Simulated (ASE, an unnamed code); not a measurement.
# Structural relaxation of cubic perovskite-type KMgH3, displaced supercell (135 atoms)

Aim: bring cubic perovskite-type KMgH3, displaced supercell (135 atoms) to a nearby minimum of the energy and see what moves.

Calculated with the unnamed code; Kohn-Sham DFT, PBE, PAW (set soft_2), plane waves.

This is a report of a sequence of runs, with most program output left out.

## Step 1: Starting point

The cell holds 135 atoms: 27 K, 27 Mg and 81 H. Its edges and angles: a = 12.075 Å, b = 12.075 Å, c = 12.075 Å, α = 90.0°, β = 90.0°, γ = 90.0°. It derives from KMgH3 (cubic perovskite-type), repeated 3×3×3. Cubic perovskite-type KMgH3 (cell 4.025, 4.025, 4.025, 90, 90, 90), 3 x 3 x 3 conventional cells; every coordinate displaced by a Gaussian of 0.05 Å.

Limits known from the start: Sampling is at Γ alone, for a cell whose shortest periodic width is 12 Å.

## Step 2: Single point at the start

A single point comes first, to see the forces before anything moves.

The input, input.yaml:

```yaml
crystal:
  lattice:
    - [12.075, 0.0, 0.0]
    - [0.0, 12.075, 0.0]
    - [0.0, 0.0, 12.075]
  atoms:
    - { symbol: K, position: [0.99293, 0.99798, 0.00571] }
    - { symbol: Mg, position: [0.15961, 0.16177, 0.17371] }
    - { symbol: H, position: [0.16129, 0.16754, 0.0026] }
    - { symbol: H, position: [0.99707, 0.16451, 0.16862] }
    - { symbol: H, position: [0.16459, 0.00184, 0.15801] }
    - { symbol: K, position: [0.99563, 0.00068, 0.33795] }
    - { symbol: Mg, position: [0.16481, 0.16516, 0.50026] }
    - { symbol: H, position: [0.1692, 0.16687, 0.33108] }
    - { symbol: H, position: [0.99534, 0.16582, 0.50013] }
    - { symbol: H, position: [0.16222, 0.99573, 0.50131] }
    - { symbol: K, position: [0.00661, 0.99724, 0.67198] }
    - { symbol: Mg, position: [0.16544, 0.16413, 0.83367] }
    - { symbol: H, position: [0.17028, 0.17226, 0.66769] }
    - { symbol: H, position: [0.00445, 0.16182, 0.83078] }
    - { symbol: H, position: [0.17254, 0.00023, 0.82848] }
    - { symbol: K, position: [0.00231, 0.3388, 0.0079] }
    - { symbol: Mg, position: [0.1661, 0.49785, 0.16512] }
    - { symbol: H, position: [0.16062, 0.49655, 0.00048] }
    - { symbol: H, position: [0.99778, 0.49718, 0.1676] }
    - { symbol: H, position: [0.16168, 0.33779, 0.16974] }
    - { symbol: K, position: [0.9954, 0.3315, 0.33317] }
    - { symbol: Mg, position: [0.16789, 0.50076, 0.49944] }
    - { symbol: H, position: [0.16683, 0.4972, 0.3315] }
    - { symbol: H, position: [0.00215, 0.4954, 0.50175] }
    - { symbol: H, position: [0.16962, 0.33361, 0.49732] }
    - { symbol: K, position: [0.01084, 0.33251, 0.67505] }
    - { symbol: Mg, position: [0.16489, 0.50677, 0.83205] }
    - { symbol: H, position: [0.16589, 0.49742, 0.66807] }
    - { symbol: H, position: [0.99291, 0.49745, 0.83437] }
    - { symbol: H, position: [0.16654, 0.33771, 0.83735] }
    - { symbol: K, position: [0.99841, 0.66173, 0.99781] }
    - { symbol: Mg, position: [0.16462, 0.82991, 0.17706] }
    [... 97 atom lines left out ...]
    - { symbol: H, position: [0.83075, 0.66077, 0.50067] }
    - { symbol: K, position: [0.65945, 0.66639, 0.66087] }
    - { symbol: Mg, position: [0.83543, 0.82798, 0.83691] }
    - { symbol: H, position: [0.83458, 0.82911, 0.65604] }
    - { symbol: H, position: [0.65959, 0.8329, 0.83864] }
    - { symbol: H, position: [0.82904, 0.66986, 0.83355] }
kpoints:
  mp_grid: { grid: [1, 1, 1] }
hamiltonian:
  xc: pbe
scf:
  occupations: { method: gaussian, width: 0.05 }
output:
  forces: true
  stress: true
  populations: intrinsic
  dos:
    method: { smearing: { sigma: 0.1 } }
    de: 0.1
    projected: { site_lists: { H: [H], K: [K], Mg: [Mg] } }
  eigenvalues: true
```

Launch:

```console
> dft run input.yaml --threads 4 --pin off --max-ram 8192MiB --backend cpu --events-out ev --progress --plain --runs-dir out
```

Run time: 19 s. Hardware: 4 threads of Intel Xeon Platinum 8259CL at 2.50GHz (Skylake/Cascade Lake), shared host; peak memory 2.3 GiB.

Numbers from this run:

| Quantity | Value |
| --- | --- |
| free energy | -94782.2032 eV |
| free energy per atom | -702.0904 eV/atom |
| SCF cycles | 6 |
| pressure | 0.1709 GPa |
| r.m.s. force component | 0.1991 eV/Å |
| longest force | 1.135 eV/Å |
| Fermi energy | 4.753 eV |
| gap (highest filled to lowest empty level) | 3.484 eV |

The r.m.s. force component of 0.20 eV/Å and the pressure of 0.17 GPa set the starting point.

Length of the force by element:

| element | coordination | atoms | mean length of the force (eV/Å) | spread | least | most |
| --- | --- | --- | --- | --- | --- | --- |
| H | all | 81 | 0.234 | 0.124 | 0.0606 | 0.781 |
| K | all | 27 | 0.263 | 0.0995 | 0.107 | 0.506 |
| Mg | all | 27 | 0.503 | 0.229 | 0.139 | 1.14 |

## Step 3: Cell and atoms relaxed

Cell and atoms are freed together, to release stress as well as forces.

input.yaml, the sections that differ from step 2:

```yaml
output:
  forces: true
relax:
  f_tol: 0.05
  max_steps: 200
  cell: {}
# crystal, kpoints, hamiltonian, scf: as in step 2
```

It took 71 s on 4 threads; peak memory 2.3 GiB.

Relaxation path:

| step | energy less that of the first step (eV) | largest force component (eV/Å) | pressure (GPa) | volume (Å³) |
| --- | --- | --- | --- | --- |
| 1 | 0.0000 | 0.8574 | 0.17 | 1760.60 |
| 2 | -1.0454 | 0.5274 | 0.21 | 1749.27 |
| 3 | -1.4944 | 0.0103 | 0.06 | 1754.95 |
| 4 | -1.4944 | 0.0007 | 0.00 | 1758.04 |
| 5* | -1.4944 | 0.0007 | 0.00 | 1758.04 |

Relaxation steps marked * repeat the geometry before them on a plane-wave basis chosen anew for their cell, so energy and pressure can jump there.

| cell as run | before | after | change |
| --- | --- | --- | --- |
| a (Å) | 12.075 | 12.069 | -0.0 % |
| b (Å) | 12.075 | 12.069 | -0.0 % |
| c (Å) | 12.075 | 12.069 | -0.0 % |
| volume (Å³/atom) | 13.04 | 13.02 | -0.1 % |

The atoms that moved most (Å, as changes of fractional coordinates times the final cell):

| atom | dx | dy | dz | length |
| --- | --- | --- | --- | --- |
| K26 | -0.142 | 0.005 | -0.101 | 0.175 |
| K51 | -0.063 | -0.126 | 0.029 | 0.144 |
| H133 | -0.027 | 0.045 | 0.129 | 0.139 |
| Mg77 | -0.054 | -0.097 | -0.073 | 0.133 |
| Mg32 | 0.013 | 0.036 | -0.125 | 0.131 |
| K106 | 0.119 | -0.051 | -0.014 | 0.131 |
| H108 | -0.057 | -0.114 | 0.026 | 0.130 |
| K71 | -0.034 | -0.067 | 0.104 | 0.129 |

The relaxation changed the energy by -11.1 meV/atom, and atoms moved by 0.082 Å r.m.s., 0.17 Å at most.

## Step 4: Structure statistics after relaxation

Bonds before and after, by the cutoffs listed below:

| pair | bonds before | bonds after | mean before (Å) | mean after (Å) | spread before (Å) | spread after (Å) |
| --- | --- | --- | --- | --- | --- | --- |
| H-K | 324 | 324 | 2.848 | 2.845 | 0.071 | 0.000 |
| H-Mg | 162 | 162 | 2.015 | 2.012 | 0.061 | 0.000 |

Density 1.69 g/cm³, 13.02 Å³ an atom.

g(r), total and by pair (bins of 0.2 Å):

| r (Å) | total | H-H | H-K | H-Mg | K-K | K-Mg | Mg-Mg |
| --- | --- | --- | --- | --- | --- | --- | --- |
| 2.00 | 3.03 | 0.00 | 0.00 | 12.65 | 0.00 | 0.00 | 0.00 |
| 2.20 | 0.00 | 0.00 | 0.00 | 0.00 | 0.00 | 0.00 | 0.00 |
| 2.40 | 0.00 | 0.00 | 0.00 | 0.00 | 0.00 | 0.00 | 0.00 |
| 2.60 | 0.00 | 0.00 | 0.00 | 0.00 | 0.00 | 0.00 | 0.00 |
| 2.80 | 6.25 | 8.65 | 13.00 | 0.00 | 0.00 | 0.00 | 0.00 |
| 3.00 | 0.00 | 0.00 | 0.00 | 0.00 | 0.00 | 0.00 | 0.00 |
| 3.20 | 0.00 | 0.00 | 0.00 | 0.00 | 0.00 | 0.00 | 0.00 |
| 3.40 | 1.38 | 0.00 | 0.00 | 0.00 | 0.00 | 17.15 | 0.00 |
| 3.60 | 0.00 | 0.00 | 0.00 | 0.00 | 0.00 | 0.00 | 0.00 |
| 3.80 | 0.00 | 0.00 | 0.00 | 0.00 | 0.00 | 0.00 | 0.00 |
| 4.00 | 1.92 | 3.20 | 0.00 | 0.00 | 9.60 | 0.00 | 9.60 |
| 4.20 | 0.00 | 0.00 | 0.00 | 0.00 | 0.00 | 0.00 | 0.00 |
| 4.40 | 2.48 | 0.00 | 0.00 | 10.35 | 0.00 | 0.00 | 0.00 |
| 4.60 | 0.00 | 0.00 | 0.00 | 0.00 | 0.00 | 0.00 | 0.00 |
| 4.80 | 0.00 | 0.00 | 0.00 | 0.00 | 0.00 | 0.00 | 0.00 |
| 5.00 | 4.10 | 5.70 | 8.55 | 0.00 | 0.00 | 0.00 | 0.00 |
| 5.20 | 0.00 | 0.00 | 0.00 | 0.00 | 0.00 | 0.00 | 0.00 |
| 5.40 | 0.00 | 0.00 | 0.00 | 0.00 | 0.00 | 0.00 | 0.00 |
| 5.60 | 1.93 | 3.22 | 0.00 | 0.00 | 9.65 | 0.00 | 9.65 |
| 5.80 | 0.00 | 0.00 | 0.00 | 0.00 | 0.00 | 0.00 | 0.00 |
| 6.00 | 1.72 | 0.00 | 0.00 | 7.15 | 0.00 | 0.00 | 0.00 |
| 6.20 | 0.00 | 0.00 | 0.00 | 0.00 | 0.00 | 0.00 | 0.00 |
| 6.40 | 2.45 | 3.40 | 5.10 | 0.00 | 0.00 | 0.00 | 0.00 |
| 6.60 | 1.11 | 0.00 | 0.00 | 0.00 | 0.00 | 13.95 | 0.00 |
| 6.80 | 0.00 | 0.00 | 0.00 | 0.00 | 0.00 | 0.00 | 0.00 |
| 7.00 | 0.85 | 1.42 | 0.00 | 0.00 | 4.26 | 0.00 | 4.26 |
| 7.20 | 0.94 | 0.00 | 0.00 | 3.92 | 0.00 | 0.00 | 0.00 |
| 7.40 | 0.00 | 0.00 | 0.00 | 0.00 | 0.00 | 0.00 | 0.00 |

Bonds by pair of elements; cutoffs follow the first minimum of g(r), held within bounds set by covalent radii, and pairs that aren't listed don't count as bonded:

| pair A-B | cutoff (Å) | bonds | mean length (Å) | spread (Å) | shortest (Å) | B about A | A about B |
| --- | --- | --- | --- | --- | --- | --- | --- |
| H-K | 3.23 | 324 | 2.85 | 0 | 2.84 | 4 | 12 |
| H-Mg | 2.43 | 162 | 2.01 | 0 | 2.01 | 2 | 6 |

How many atoms have how many bonded neighbours:

| element | mean | 6 | 12 |
| --- | --- | --- | --- |
| H | 6 | 81 | 0 |
| K | 12 | 0 | 27 |
| Mg | 6 | 27 | 0 |

Bond angles (no mean is given where the spread exceeds 20°):

| angle | count | mean (°) | spread (°) |
| --- | --- | --- | --- |
| K-H-Mg | 648 | 90 | 0 |
| K-H-K | 486 | - | - |
| H-Mg-H | 405 | - | - |
| Mg-H-Mg | 81 | 180 | 0 |

Counting bonds as in the table, all H atoms have 6, all K atoms have 12 and all Mg atoms have 6 bonded neighbours.

## Step 5: Single point at the relaxed geometry

The electronic structure is read at the final geometry, in a run of its own.

The input, input.yaml:

```yaml
crystal:
  lattice:
    - [12.06912, -2.0e-05, -1.0e-05]
    - [-2.0e-05, 12.06897, 0.0]
    - [-1.0e-05, 0.0, 12.06932]
  atoms:
    - { symbol: K, position: [0.99902, 0.99953, 1.0e-05] }
    - { symbol: Mg, position: [0.16566, 0.1662, 0.16669] }
    - { symbol: H, position: [0.16565, 0.16621, 2.0e-05] }
    - { symbol: H, position: [0.999, 0.16622, 0.16673] }
    - { symbol: H, position: [0.16564, 0.99954, 0.16667] }
    - { symbol: K, position: [0.99899, 0.99955, 0.33338] }
    - { symbol: Mg, position: [0.1657, 0.1662, 0.50003] }
    - { symbol: H, position: [0.16568, 0.16616, 0.33336] }
    - { symbol: H, position: [0.99902, 0.16623, 0.50005] }
    - { symbol: H, position: [0.16565, 0.99955, 0.50007] }
    - { symbol: K, position: [0.99901, 0.99955, 0.66671] }
    - { symbol: Mg, position: [0.1657, 0.16622, 0.83335] }
    - { symbol: H, position: [0.16573, 0.16625, 0.66669] }
    - { symbol: H, position: [0.99903, 0.16622, 0.83332] }
    - { symbol: H, position: [0.16572, 0.99955, 0.83333] }
    - { symbol: K, position: [0.99902, 0.33289, 2.0e-05] }
    - { symbol: Mg, position: [0.16568, 0.49954, 0.16669] }
    - { symbol: H, position: [0.16565, 0.49956, 2.0e-05] }
    - { symbol: H, position: [0.99901, 0.49955, 0.1667] }
    - { symbol: H, position: [0.16566, 0.33286, 0.1667] }
    - { symbol: K, position: [0.99902, 0.33287, 0.33336] }
    - { symbol: Mg, position: [0.16571, 0.49954, 0.50001] }
    - { symbol: H, position: [0.1657, 0.49955, 0.33334] }
    - { symbol: H, position: [0.99904, 0.49953, 0.50003] }
    - { symbol: H, position: [0.16574, 0.33286, 0.49998] }
    - { symbol: K, position: [0.99904, 0.33289, 0.6667] }
    - { symbol: Mg, position: [0.1657, 0.49955, 0.83335] }
    - { symbol: H, position: [0.16572, 0.49953, 0.66668] }
    - { symbol: H, position: [0.99902, 0.49956, 0.83333] }
    - { symbol: H, position: [0.16569, 0.33289, 0.83337] }
    - { symbol: K, position: [0.99902, 0.66622, 2.0e-05] }
    - { symbol: Mg, position: [0.16567, 0.83288, 0.16669] }
    [... 97 atom lines left out ...]
    - { symbol: H, position: [0.83237, 0.66619, 0.49999] }
    - { symbol: K, position: [0.66568, 0.6662, 0.66668] }
    - { symbol: Mg, position: [0.83235, 0.83287, 0.83335] }
    - { symbol: H, position: [0.83235, 0.83285, 0.66669] }
    - { symbol: H, position: [0.66568, 0.83289, 0.83336] }
    - { symbol: H, position: [0.83235, 0.66623, 0.83335] }
kpoints:
  mp_grid: { grid: [1, 1, 1] }
hamiltonian:
  xc: pbe
scf:
  occupations: { method: gaussian, width: 0.05 }
output:
  forces: true
  stress: true
  populations: intrinsic
  dos:
    method: { smearing: { sigma: 0.08 } }
    de: 0.1
    projected: { site_lists: { H: [H], K: [K], Mg: [Mg] } }
  eigenvalues: true
  write_density: true
  write_potential: true
  volumetric_format: npy
```

It took 25 s on 4 threads; peak memory 2.3 GiB.

Numbers from this run:

* free energy: -94783.6976 eV
* free energy per atom: -702.1015 eV/atom
* SCF cycles: 6
* pressure: -0.001668 GPa
* r.m.s. force component: 0.00025 eV/Å
* longest force: 0.00087 eV/Å
* Fermi energy: 4.782 eV
* gap (highest filled to lowest empty level): 3.715 eV

Intrinsic-atomic-orbital charges by element:

| element | coordination | atoms | mean charge (e) | spread | least | most |
| --- | --- | --- | --- | --- | --- | --- |
| H | all | 81 | -0.695 | 0 | -0.695 | -0.695 |
| K | all | 27 | 0.674 | 0 | 0.674 | 0.674 |
| Mg | all | 27 | 1.41 | 0 | 1.41 | 1.41 |

Density of states as counts of states in windows of 1 eV (from the Fermi level), total and the larger projections:

| from (eV) | to (eV) | total | H s | Mg s | K s | K p |
| --- | --- | --- | --- | --- | --- | --- |
| -18 | -15 | 0.0 | 0.0 | 0.0 | 0.0 | 0.0 |
| -15 | -14 | 157.5 | 1.3 | 0.5 | 0.4 | 155.4 |
| -14 | -13 | 4.5 | 0.0 | 0.0 | 0.0 | 4.5 |
| -13 | -8 | 0.0 | 0.0 | 0.0 | 0.0 | 0.0 |
| -8 | -7 | 2.0 | 0.8 | 0.5 | 0.7 | 0.0 |
| -7 | -6 | 12.0 | 6.1 | 3.1 | 2.4 | 0.4 |
| -6 | -5 | 24.0 | 14.3 | 6.5 | 2.4 | 0.8 |
| -5 | -4 | 16.0 | 11.3 | 3.3 | 1.0 | 0.3 |
| -4 | -3 | 85.1 | 78.3 | 1.5 | 2.1 | 0.6 |
| -3 | -2 | 11.0 | 9.8 | 0.3 | 0.4 | 0.0 |
| -2 | -1 | 12.0 | 11.7 | 0.0 | 0.0 | 0.0 |
| -1 | 1 | 0.0 | 0.0 | 0.0 | 0.0 | 0.0 |
| 1 | 2 | 15.8 | 1.2 | 9.6 | 3.5 | 0.0 |
| 2 | 3 | 14.7 | 1.0 | 1.3 | 6.2 | 0.0 |
| 3 | 4 | 40.9 | 1.7 | 2.9 | 5.0 | 0.0 |
| 4 | 5 | 110.0 | 4.8 | 8.8 | 7.8 | 0.0 |

The curve was stored every 0.100 eV, coarse against its broadening of 0.08 eV, so these counts are rough.

The stored curve holds about 324 of the 594 electrons; the rest, give or take the few that broadening carries across the Fermi level, lie in deeper levels below its range.

The levels nearest the highest filled one (over half full), pooled over k-points and spins:

| level less the highest filled one (eV) | occupation |
| --- | --- |
| -1.0e-4 | 2 |
| -1.0e-4 | 2 |
| -1.0e-4 | 2 |
| -1.0e-4 | 2 |
| 0 | 2 |
| 0 | 2 |
| 3.72 | 0 |
| 3.72 | 0 |
| 3.72 | 0 |
| 3.72 | 0 |
| 3.72 | 0 |
| 3.72 | 0 |

(Continued in part 2 of 2.)

[Logs are printed without paths, hosts, clocks, repeated set-up lines and the standing remarks that a program may print on its own settings, such as how far it seeks lower states.]

[Hosts, paths, dates, database ids (printed as entryN), source tags and the programs' standing remarks are cut or masked in the printed files.]
